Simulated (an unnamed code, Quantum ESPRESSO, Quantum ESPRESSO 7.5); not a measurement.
# Li(110), 5 layers: capacitance across a vacuum gap

How does the Fermi level of Li(110), 5 layers move as charge is added against a counter-electrode?

Main program and level: Quantum ESPRESSO 7.5; plane-wave DFT, PBE, GBRV ultrasoft pseudopotentials (geometry by the unnamed code with PAW datasets; geometry under PBE).

Experimental background.

For Li (polycrystalline sample, no single face), “Anisotropic work function of elemental crystals” (2019, arxiv:1902.07811) quotes earlier work: work function, loosely compared (polycrystalline sample, no single face) 2.93 eV.

## 1. The structure

The cell holds 5 atoms: 5 Li. Its edges and angles: a = 3.022 Å, b = 3.022 Å, c = 24.871 Å, α = 90.0°, β = 90.0°, γ = 70.5°. It derives from Li. Vacuum lies along c.

## 2. Relaxation with the unnamed code

The geometry comes first, from a plane-wave PAW code, so that the later runs on this slab share one structure.

File input.yaml:

```yaml
crystal:
  lattice:
    - [2.4678026663, -1.745, 0.0]
    - [2.4678026663, 1.745, 0.0]
    - [0.0, 0.0, 24.8712106654]
  atoms:
    - { symbol: Li, position: [0.0, 0.0, 0.3015534749] }
    - { symbol: Li, position: [0.5, 0.5, 0.4007767374] }
    - { symbol: Li, position: [0.0, 0.0, 0.5] }
    - { symbol: Li, position: [0.5, 0.5, 0.5992232626] }
    - { symbol: Li, position: [0.0, 0.0, 0.6984465251] }
kpoints:
  mp_grid: { grid: [8, 8, 1] }
hamiltonian:
  xc: pbe
scf:
  occupations: { method: fermi_dirac, width: 0.1 }
  convergence: { dr2_threshold: 1.0e-08 }
efield:
  axis: 3
  dipole_correction: true
  ramp_position: 0.97
  ramp_width: 0.04
relax:
  f_tol: 0.01
  constraints: [{ sites: [0, 1, 2] }]
output:
  write_potential: true
  write_density: true
  volumetric_format: npy
```

Run with:

```
dft run input.yaml --threads 2 --pin off --max-ram 4096MiB --backend cpu --events-out ev --progress --plain --runs-dir out
```

Numbers of over 12 decimals in the logs are rounded to 6 here.

What it wrote:

```text
Engine: dft, aarch64-unknown-linux-gnu
Pseudopotentials: kind: paw
Pseudopotential: Li, paw, valence charge 3, recommended cutoff 420 eV (normal), Li.paw
Functional definition: PBE
  parameter kappa = 0.804
  parameter beta = 0.066725
  exchange = pbe_x(kappa = kappa, mu = beta*pi^2/3)
  correlation = pbe_c(beta = beta)
Crystal: 5 atoms, lattice volume = 214.207 Å³
Basis set: ecut = 420 eV, 4139 PW (Γ), exchange–correlation on 48×48×360 points (8 copies of the dense FFT grid, shifted against one another)
Bands: 13, of which v1, the nominal top of the filled ones, is band 8 counted from 1 (7 counted from 0)
Symmetry: 4 space group operations
k-points: 21 of 64
Non-local potential: Li, projectors of the file, l = 0: 3, l = 1: 2, l = 2: 1
PAW form: soft (Blöchl's): semilocal exchange-correlation on the pseudo side does not see the compensation charge
PAW one-centre angular grid: Li, 110 points (default); XC on 64 Gauss nodes
Initial density: superposition of atomic densities (neutral atoms: chi_scale 0, normalization atom), corrected by the library's trained network
Initial wavefunctions: pseudopotential atomic-orbital guess
Functional: x = pbe(κ = 0.804, μ = 0.219515), c = pbe(β = 0.066725)
SCF iter   1: F=—  HF=-1022.932626 eV  |F-HF|=—  |Δ(HF+E_count)|=         —  Δρ=3.96e-4  dr2=1.92e-3  ethr=1.77e-3  p=-0.001 e·Å  D=-6.48e-4 V/Å  ΔV_dip=0.02 eV  dr2_dipole=3.58e-4  V_vac-E_F(+/−)=3.21/3.19 eV  ⟨swp⟩=6.1  Hψ=1695  notcnv=0
efield: sawtooth ramp at fractional position 0.9700 (set: `efield.ramp_position`, or a place that a band, a saddle search or an elastic batch's reference lends), width 0.0400; the density the first Hamiltonian is built on has a dipole p = -0.001 e·Å; the dipole correction subtracts the counter field D = -6.48e-4 V/Å, which shifts the + side's vacuum level by +0.02 eV against the − side's; the planar-averaged density in the ramp window peaks in size at 4.9e-5 e/Å³
preconditioner: auto → LDOS  [metal: Δε(μ)=0.022 eV  Ē_g=3.628 eV  σ=0.100 eV  W_gap=0.06  n_scr=12 (ndim 8)  ℏωp=5.7 eV  f_vac=0.415  D(μ)=2.87/eV (n_scr^D=12)  β→1.0]
SCF iter   2: F=—  HF=-1022.932182 eV  |F-HF|=—  |Δ(HF+E_count)|=   4.44e-4  Δρ=1.21e-4  dr2=1.87e-4  ethr=1.28e-5  p=-0.000 e·Å  D=-7.82e-5 V/Å  ΔV_dip=0.00 eV  dr2_dipole=8.07e-8  V_vac-E_F(+/−)=3.26/3.25 eV  ⟨swp⟩=1.5  Hψ=482  notcnv=0
SCF iter   3: F=—  HF=-1022.932218 eV  |F-HF|=—  |Δ(HF+E_count)|=   3.62e-5  Δρ=4.19e-5  dr2=2.21e-5  ethr=1.24e-6  p=-0.000 e·Å  D=-2.82e-5 V/Å  ΔV_dip=0.00 eV  dr2_dipole=4.85e-8  V_vac-E_F(+/−)=3.27/3.27 eV  ⟨swp⟩=1.3  Hψ=282  notcnv=0
SCF iter   4: F=—  HF=-1022.932241 eV  |F-HF|=—  |Δ(HF+E_count)|=   2.28e-5  Δρ=1.14e-5  dr2=1.43e-6  ethr=1.47e-7  p=0.000 e·Å  D=2.21e-6 V/Å  ΔV_dip=-0.00 eV  dr2_dipole=2.94e-9  V_vac-E_F(+/−)=3.28/3.28 eV  ⟨swp⟩=1.8  Hψ=324  notcnv=0
SCF iter   5: F=—  HF=-1022.932237 eV  |F-HF|=—  |Δ(HF+E_count)|=   3.92e-6  Δρ=3.22e-6  dr2=8.92e-8  ethr=9.56e-9  p=0.000 e·Å  D=8.84e-6 V/Å  ΔV_dip=-0.00 eV  dr2_dipole=1.68e-13  V_vac-E_F(+/−)=3.28/3.28 eV  ⟨swp⟩=1.8  Hψ=324  notcnv=0
SCF iter   6: F=-1022.932237 eV  HF=-1022.932237 eV  |F-HF|=2.47e-9  |Δ(HF+E_count)|=   5.13e-8  Δρ=5.18e-7  dr2=1.59e-9  ethr=6.67e-11  p=0.000 e·Å  D=1.04e-5 V/Å  ΔV_dip=-0.00 eV  dr2_dipole=3.93e-11  V_vac-E_F(+/−)=3.29/3.29 eV  ⟨swp⟩=7.2  Hψ=1230  notcnv=0
SCF 1 converged in 6 iterations: F = -1022.932237 eV  dr2 = 1.59e-9
  greatest PAW one-centre occupation: 1.000 electrons in one spin orbital (limit 2), on the Li atom at site 4 (counted from 0), in its partial waves of l = 0
relax step   1: F+E_penalty+E_count = -1022.93223693 eV  Δ(F+E_penalty+E_count) = +0.000e0 eV  max|allowed force component| = 9.135e-2 eV/Å  Δτ_max = 0.0000 Å  (6 SCF iters, accepted)
Initial density: handed on by an earlier stage of this run
Initial wavefunctions: those handed on with the density
iter 1 solved again at ethr=9.47e-4 eV; its pass at ethr=3.10e-3 eV (dr2=1.42e-1 eV) is discarded
SCF iter   1: F=—  HF=-1022.950561 eV  |F-HF|=—  |Δ(HF+E_count)|=         —  Δρ=1.73e-3  dr2=1.32e-1  ethr=9.47e-4  p=0.000 e·Å  D=9.87e-6 V/Å  ΔV_dip=-0.00 eV  dr2_dipole=2.46e-3  V_vac-E_F(+/−)=3.31/3.31 eV  ⟨swp⟩=1.0  Hψ=1461  notcnv=0
efield: sawtooth ramp at fractional position 0.9700 (set: `efield.ramp_position`, or a place that a band, a saddle search or an elastic batch's reference lends), width 0.0400; the density the first Hamiltonian is built on has a dipole p = 0.000 e·Å; the dipole correction subtracts the counter field D = 9.87e-6 V/Å, which shifts the + side's vacuum level by -0.00 eV against the − side's; the planar-averaged density in the ramp window peaks in size at 4.5e-6 e/Å³
preconditioner: auto → LDOS  [metal: Δε(μ)=0.049 eV  Ē_g=3.681 eV  σ=0.100 eV  W_gap=0.12  n_scr=12 (ndim 8)  ℏωp=5.7 eV  f_vac=0.420  D(μ)=2.81/eV (n_scr^D=12)  β→1.0]
SCF iter   2: F=—  HF=-1022.939286 eV  |F-HF|=—  |Δ(HF+E_count)|=   1.13e-2  Δρ=5.98e-4  dr2=2.28e-3  ethr=8.79e-4  p=0.005 e·Å  D=4.02e-3 V/Å  ΔV_dip=-0.10 eV  dr2_dipole=4.66e-5  V_vac-E_F(+/−)=3.18/3.28 eV  ⟨swp⟩=1.9  Hψ=310  notcnv=0
SCF iter   3: F=—  HF=-1022.940142 eV  |F-HF|=—  |Δ(HF+E_count)|=   8.56e-4  Δρ=1.34e-4  dr2=2.51e-4  ethr=1.52e-5  p=0.003 e·Å  D=2.70e-3 V/Å  ΔV_dip=-0.07 eV  dr2_dipole=3.04e-5  V_vac-E_F(+/−)=3.21/3.28 eV  ⟨swp⟩=1.7  Hψ=358  notcnv=0
SCF iter   4: F=—  HF=-1022.940150 eV  |F-HF|=—  |Δ(HF+E_count)|=   8.23e-6  Δρ=3.21e-5  dr2=9.01e-6  ethr=1.67e-6  p=0.003 e·Å  D=2.48e-3 V/Å  ΔV_dip=-0.06 eV  dr2_dipole=2.49e-7  V_vac-E_F(+/−)=3.22/3.28 eV  ⟨swp⟩=1.0  Hψ=280  notcnv=0
SCF iter   5: F=—  HF=-1022.940160 eV  |F-HF|=—  |Δ(HF+E_count)|=   9.27e-6  Δρ=6.35e-6  dr2=3.54e-7  ethr=6.01e-8  p=0.003 e·Å  D=2.34e-3 V/Å  ΔV_dip=-0.06 eV  dr2_dipole=3.47e-9  V_vac-E_F(+/−)=3.22/3.28 eV  ⟨swp⟩=1.4  Hψ=297  notcnv=0
SCF iter   6: F=—  HF=-1022.940160 eV  |F-HF|=—  |Δ(HF+E_count)|=   6.69e-8  Δρ=1.68e-6  dr2=3.53e-8  ethr=2.36e-9  p=0.003 e·Å  D=2.28e-3 V/Å  ΔV_dip=-0.06 eV  dr2_dipole=1.35e-9  V_vac-E_F(+/−)=3.22/3.28 eV  ⟨swp⟩=1.8  Hψ=305  notcnv=0
SCF iter   7: F=-1022.940160 eV  HF=-1022.940160 eV  |F-HF|=6.64e-10  |Δ(HF+E_count)|=   4.02e-9  Δρ=4.16e-7  dr2=1.88e-9  ethr=6.67e-11  p=0.003 e·Å  D=2.26e-3 V/Å  ΔV_dip=-0.06 eV  dr2_dipole=3.12e-10  V_vac-E_F(+/−)=3.23/3.28 eV  ⟨swp⟩=6.8  Hψ=1205  notcnv=0
SCF 2 converged in 7 iterations: F = -1022.940160 eV  dr2 = 1.88e-9
relax step   2: F+E_penalty+E_count = -1022.94015960 eV  Δ(F+E_penalty+E_count) = -7.923e-3 eV  max|allowed force component| = 1.788e-2 eV/Å  Δτ_max = 0.1607 Å  (7 SCF iters, accepted)
SCF iter   1: F=—  HF=-1022.942507 eV  |F-HF|=—  |Δ(HF+E_count)|=         —  Δρ=7.84e-4  dr2=3.41e-2  ethr=1.70e-3  p=0.003 e·Å  D=2.26e-3 V/Å  ΔV_dip=-0.06 eV  dr2_dipole=3.96e-3  V_vac-E_F(+/−)=3.24/3.29 eV  ⟨swp⟩=2.4  Hψ=810  notcnv=0
efield: sawtooth ramp at fractional position 0.9700 (set: `efield.ramp_position`, or a place that a band, a saddle search or an elastic batch's reference lends), width 0.0400; the density the first Hamiltonian is built on has a dipole p = 0.003 e·Å; the dipole correction subtracts the counter field D = 2.26e-3 V/Å, which shifts the + side's vacuum level by -0.06 eV against the − side's; the planar-averaged density in the ramp window peaks in size at 4.1e-6 e/Å³
preconditioner: auto → LDOS  [metal: Δε(μ)=0.037 eV  Ē_g=3.669 eV  σ=0.100 eV  W_gap=0.09  n_scr=12 (ndim 8)  ℏωp=5.7 eV  f_vac=0.421  D(μ)=2.85/eV (n_scr^D=12)  β→1.0]
SCF iter   2: F=—  HF=-1022.940615 eV  |F-HF|=—  |Δ(HF+E_count)|=   1.89e-3  Δρ=2.85e-4  dr2=3.94e-3  ethr=2.27e-4  p=0.005 e·Å  D=4.40e-3 V/Å  ΔV_dip=-0.11 eV  dr2_dipole=2.72e-3  V_vac-E_F(+/−)=3.17/3.28 eV  ⟨swp⟩=1.2  Hψ=445  notcnv=0
SCF iter   3: F=—  HF=-1022.940629 eV  |F-HF|=—  |Δ(HF+E_count)|=   1.45e-5  Δρ=8.05e-5  dr2=2.69e-4  ethr=2.62e-5  p=0.004 e·Å  D=3.30e-3 V/Å  ΔV_dip=-0.08 eV  dr2_dipole=1.56e-4  V_vac-E_F(+/−)=3.20/3.28 eV  ⟨swp⟩=1.1  Hψ=275  notcnv=0
SCF iter   4: F=—  HF=-1022.940628 eV  |F-HF|=—  |Δ(HF+E_count)|=   1.23e-6  Δρ=1.68e-5  dr2=2.16e-5  ethr=1.79e-6  p=0.003 e·Å  D=2.81e-3 V/Å  ΔV_dip=-0.07 eV  dr2_dipole=1.17e-5  V_vac-E_F(+/−)=3.21/3.28 eV  ⟨swp⟩=1.0  Hψ=272  notcnv=0
SCF iter   5: F=—  HF=-1022.940640 eV  |F-HF|=—  |Δ(HF+E_count)|=   1.16e-5  Δρ=6.20e-6  dr2=8.84e-7  ethr=1.44e-7  p=0.003 e·Å  D=2.77e-3 V/Å  ΔV_dip=-0.07 eV  dr2_dipole=3.23e-7  V_vac-E_F(+/−)=3.21/3.28 eV  ⟨swp⟩=1.1  Hψ=275  notcnv=0
SCF iter   6: F=—  HF=-1022.940636 eV  |F-HF|=—  |Δ(HF+E_count)|=   3.87e-6  Δρ=1.22e-6  dr2=2.48e-8  ethr=5.89e-9  p=0.003 e·Å  D=2.72e-3 V/Å  ΔV_dip=-0.07 eV  dr2_dipole=4.14e-12  V_vac-E_F(+/−)=3.21/3.28 eV  ⟨swp⟩=1.6  Hψ=299  notcnv=0
SCF iter   7: F=-1022.940636 eV  HF=-1022.940636 eV  |F-HF|=1.79e-9  |Δ(HF+E_count)|=   3.66e-9  Δρ=3.74e-7  dr2=2.78e-9  ethr=6.67e-11  p=0.003 e·Å  D=2.70e-3 V/Å  ΔV_dip=-0.07 eV  dr2_dipole=1.70e-9  V_vac-E_F(+/−)=3.21/3.28 eV  ⟨swp⟩=6.8  Hψ=1160  notcnv=0
SCF 3 converged in 7 iterations: F = -1022.940636 eV  dr2 = 2.78e-9
relax step   3: F+E_penalty+E_count = -1022.94063578 eV  Δ(F+E_penalty+E_count) = -4.762e-4 eV  max|allowed force component| = 3.648e-3 eV/Å  Δτ_max = 0.0634 Å  (7 SCF iters, accepted)
NSCF: frozen V_eff on 21 k-points
the band table was solved once a step of the walk had ended and its energy, with any forces and stress, was formed, with the checks that follow a solve (2203 applications of the Hamiltonian). They found nothing against the state; the energy, forces and stress were not computed again (output.eigenvalues in the input reference)
WARN: The output density's exchange-correlation potential varies sharply where the density is thin. Do not read a vacuum level from v_tot or v_xc, or from such a field of the output density. On a cell that repeats whose density bears no net charge and no dipole along the vacuum's axis use v_es (v_loc + v_h of the components); under efield.dipole_correction with no amplitude use v_es + v_field, which holds any externa [...]
SCF converged after 7 iterations
Free energy (F): -1022.940636 eV
Harris-Foulkes:  -1022.940636 eV  (|F-HF|=1.79e-9)
Internal energy: -1022.847969 eV  (E = F + TS)
E sigma→0 (E₀):  -1022.894302 eV
Entropy (-TS):   -0.092667 eV (-18.533 meV/atom)
Fermi energy:    -1.090917 eV
Dipole field:    D = 0.002642 V/Å  (p = 0.003127 e·Å, saw-weighted, corrected)
Work function:   Φ+ = 3.2140 eV   Φ− = 3.2797 eV
Levels:          The Fermi level and band energies are counted from a zero that moves with the ramp; work functions are not
--- Per-component energies (eV) ---
  E_band       = -490.330829
  E_kinetic    = 104.967786
  E_local      = -3322.762406  (includes V_loc(G=0)·N_el)
  E_nonlocal   = -166.317382
  E_hartree    = 1510.293794
  E_xc         = -49.483372
  E_vxc        = -63.667046  (∫ρ·V_xc dr)
  E_paw        = -105.010256  (= ΣΔE_a)
  E_vpaw       = -63.133769  (= ΣTr[D̂ρ^β])
  E_aug_tail   = 0.000068  (compensation charges beyond the density's cutoff)
  E_efield     = 0.000004  (sawtooth field / dipole correction)
  E_vefield    = -0.007505  (∫n·V_field dr)
  E_ewald      = 1005.463794
  E_smearing   = -0.092667  (= −TS)
  E_closure    = 0.000000  (closes the sum)
  Σ components = -1022.940636   (vs F -1022.940636, Δ=0.00e0)
--- Forces (eV/Å), atoms counted from 1 ---
  atom   1  Li     0.00000000     0.00000000     0.09230501
  atom   2  Li     0.00000000     0.00000000    -0.05404375
  atom   3  Li     0.00000000     0.00000000    -0.04233539
  atom   4  Li     0.00000000     0.00000000     0.00364757
  atom   5  Li     0.00000000     0.00000000     0.00043541
  max |Σ_I F_I| component: 8.84e-6 eV/Å
--- Band table (eV; the first three rows and the last of 21) ---
  k-point 0: bands = [... 4 lower, -47.6023, -4.5071, -4.1208, -3.3770, -2.3678, -1.3046, -0.7368, 1.6631, ... 1 higher]
  k-point 1: bands = [... 4 lower, -47.6012, -4.2899, -3.9034, -3.1576, -2.1410, -1.0525, -0.4522, 1.9128, ... 1 higher]
  k-point 2: bands = [... 4 lower, -47.5986, -3.6382, -3.2551, -2.5122, -1.4897, -0.3393, 0.3993, 2.4276, ... 1 higher]
  k-point 20: bands = [... 4 lower, -47.5890, -0.7588, -0.2970, 0.6009, 1.8591, 2.0480, 2.2730, 2.7599, ... 1 higher]
--- Relaxed structure (3 steps of the walk, 3 accepted, 0 SCFs on fresh bases) ---
  F+E_penalty+E_count = -1022.94063578 eV   max|allowed force component| = 3.648e-3 eV/Å
  atoms:
    - { symbol: Li, position: [0.0, 0.0, 0.301553] }
    - { symbol: Li, position: [0.5, 0.5, 0.400777] }
    - { symbol: Li, position: [0.0, 0.0, 0.500000] }
    - { symbol: Li, position: [0.5, 0.5, 0.596346] }
    - { symbol: Li, position: [0.0, 0.0, 0.689436] }
```

Wall time 5.4 s (2 threads of Arm Neoverse V2, shared host); peak memory 0.37 GiB.

Relaxation path:

```
step  energy less that of the first step (eV)  largest force component (eV/Å)
   1                                   0.0000                          0.0913
   2                                  -0.0079                          0.0179
   3                                  -0.0084                          0.0036
```

The atoms that moved most (Å):

```
atom     dx     dy      dz  length
 Li5  0.000  0.000  -0.224   0.224
 Li4  0.000  0.000  -0.072   0.072
```

The relaxed structure:

```xyz
5
Lattice="2.4678 -1.7450 0.0000 2.4678 1.7450 0.0000 0.0000 0.0000 24.8712" Properties=species:S:1:pos:R:3
Li    0.0000    0.0000    7.5000
Li    2.4678    0.0000    9.9678
Li    0.0000    0.0000   12.4356
Li    2.4678    0.0000   14.8318
Li    0.0000    0.0000   17.1471
```

The relaxation lowers the energy by 2 meV an atom. Held were the atoms numbered 1, 2 and 3; the forces quoted are those on the free ones.

This step gave:

- free energy: -1022.9406 eV
- energy at zero smearing: -1022.8943 eV
- smearing term TS: 0.09267 eV
- Fermi energy: -1.091 eV
- symmetry operations: 4
- work function of the upper face: 3.214 eV
- work function of the lower face: 3.280 eV
- dipole along the normal: 0.003127 e·Å

(Continued in part 2 of 5.)

[Logs are printed without paths, hosts, clocks, repeated set-up lines and the standing remarks that a program may print on its own settings, such as how far it seeks lower states.]

[Hosts, paths, dates, database ids (printed as entryN), source tags and the programs' standing remarks are cut or masked in the printed files.]

[Maps of the electrostatic potential energy from the unnamed code leave out the sawtooth potential of an applied field or a dipole correction, so their vacuum need not be flat; planar profiles and work functions include it.]
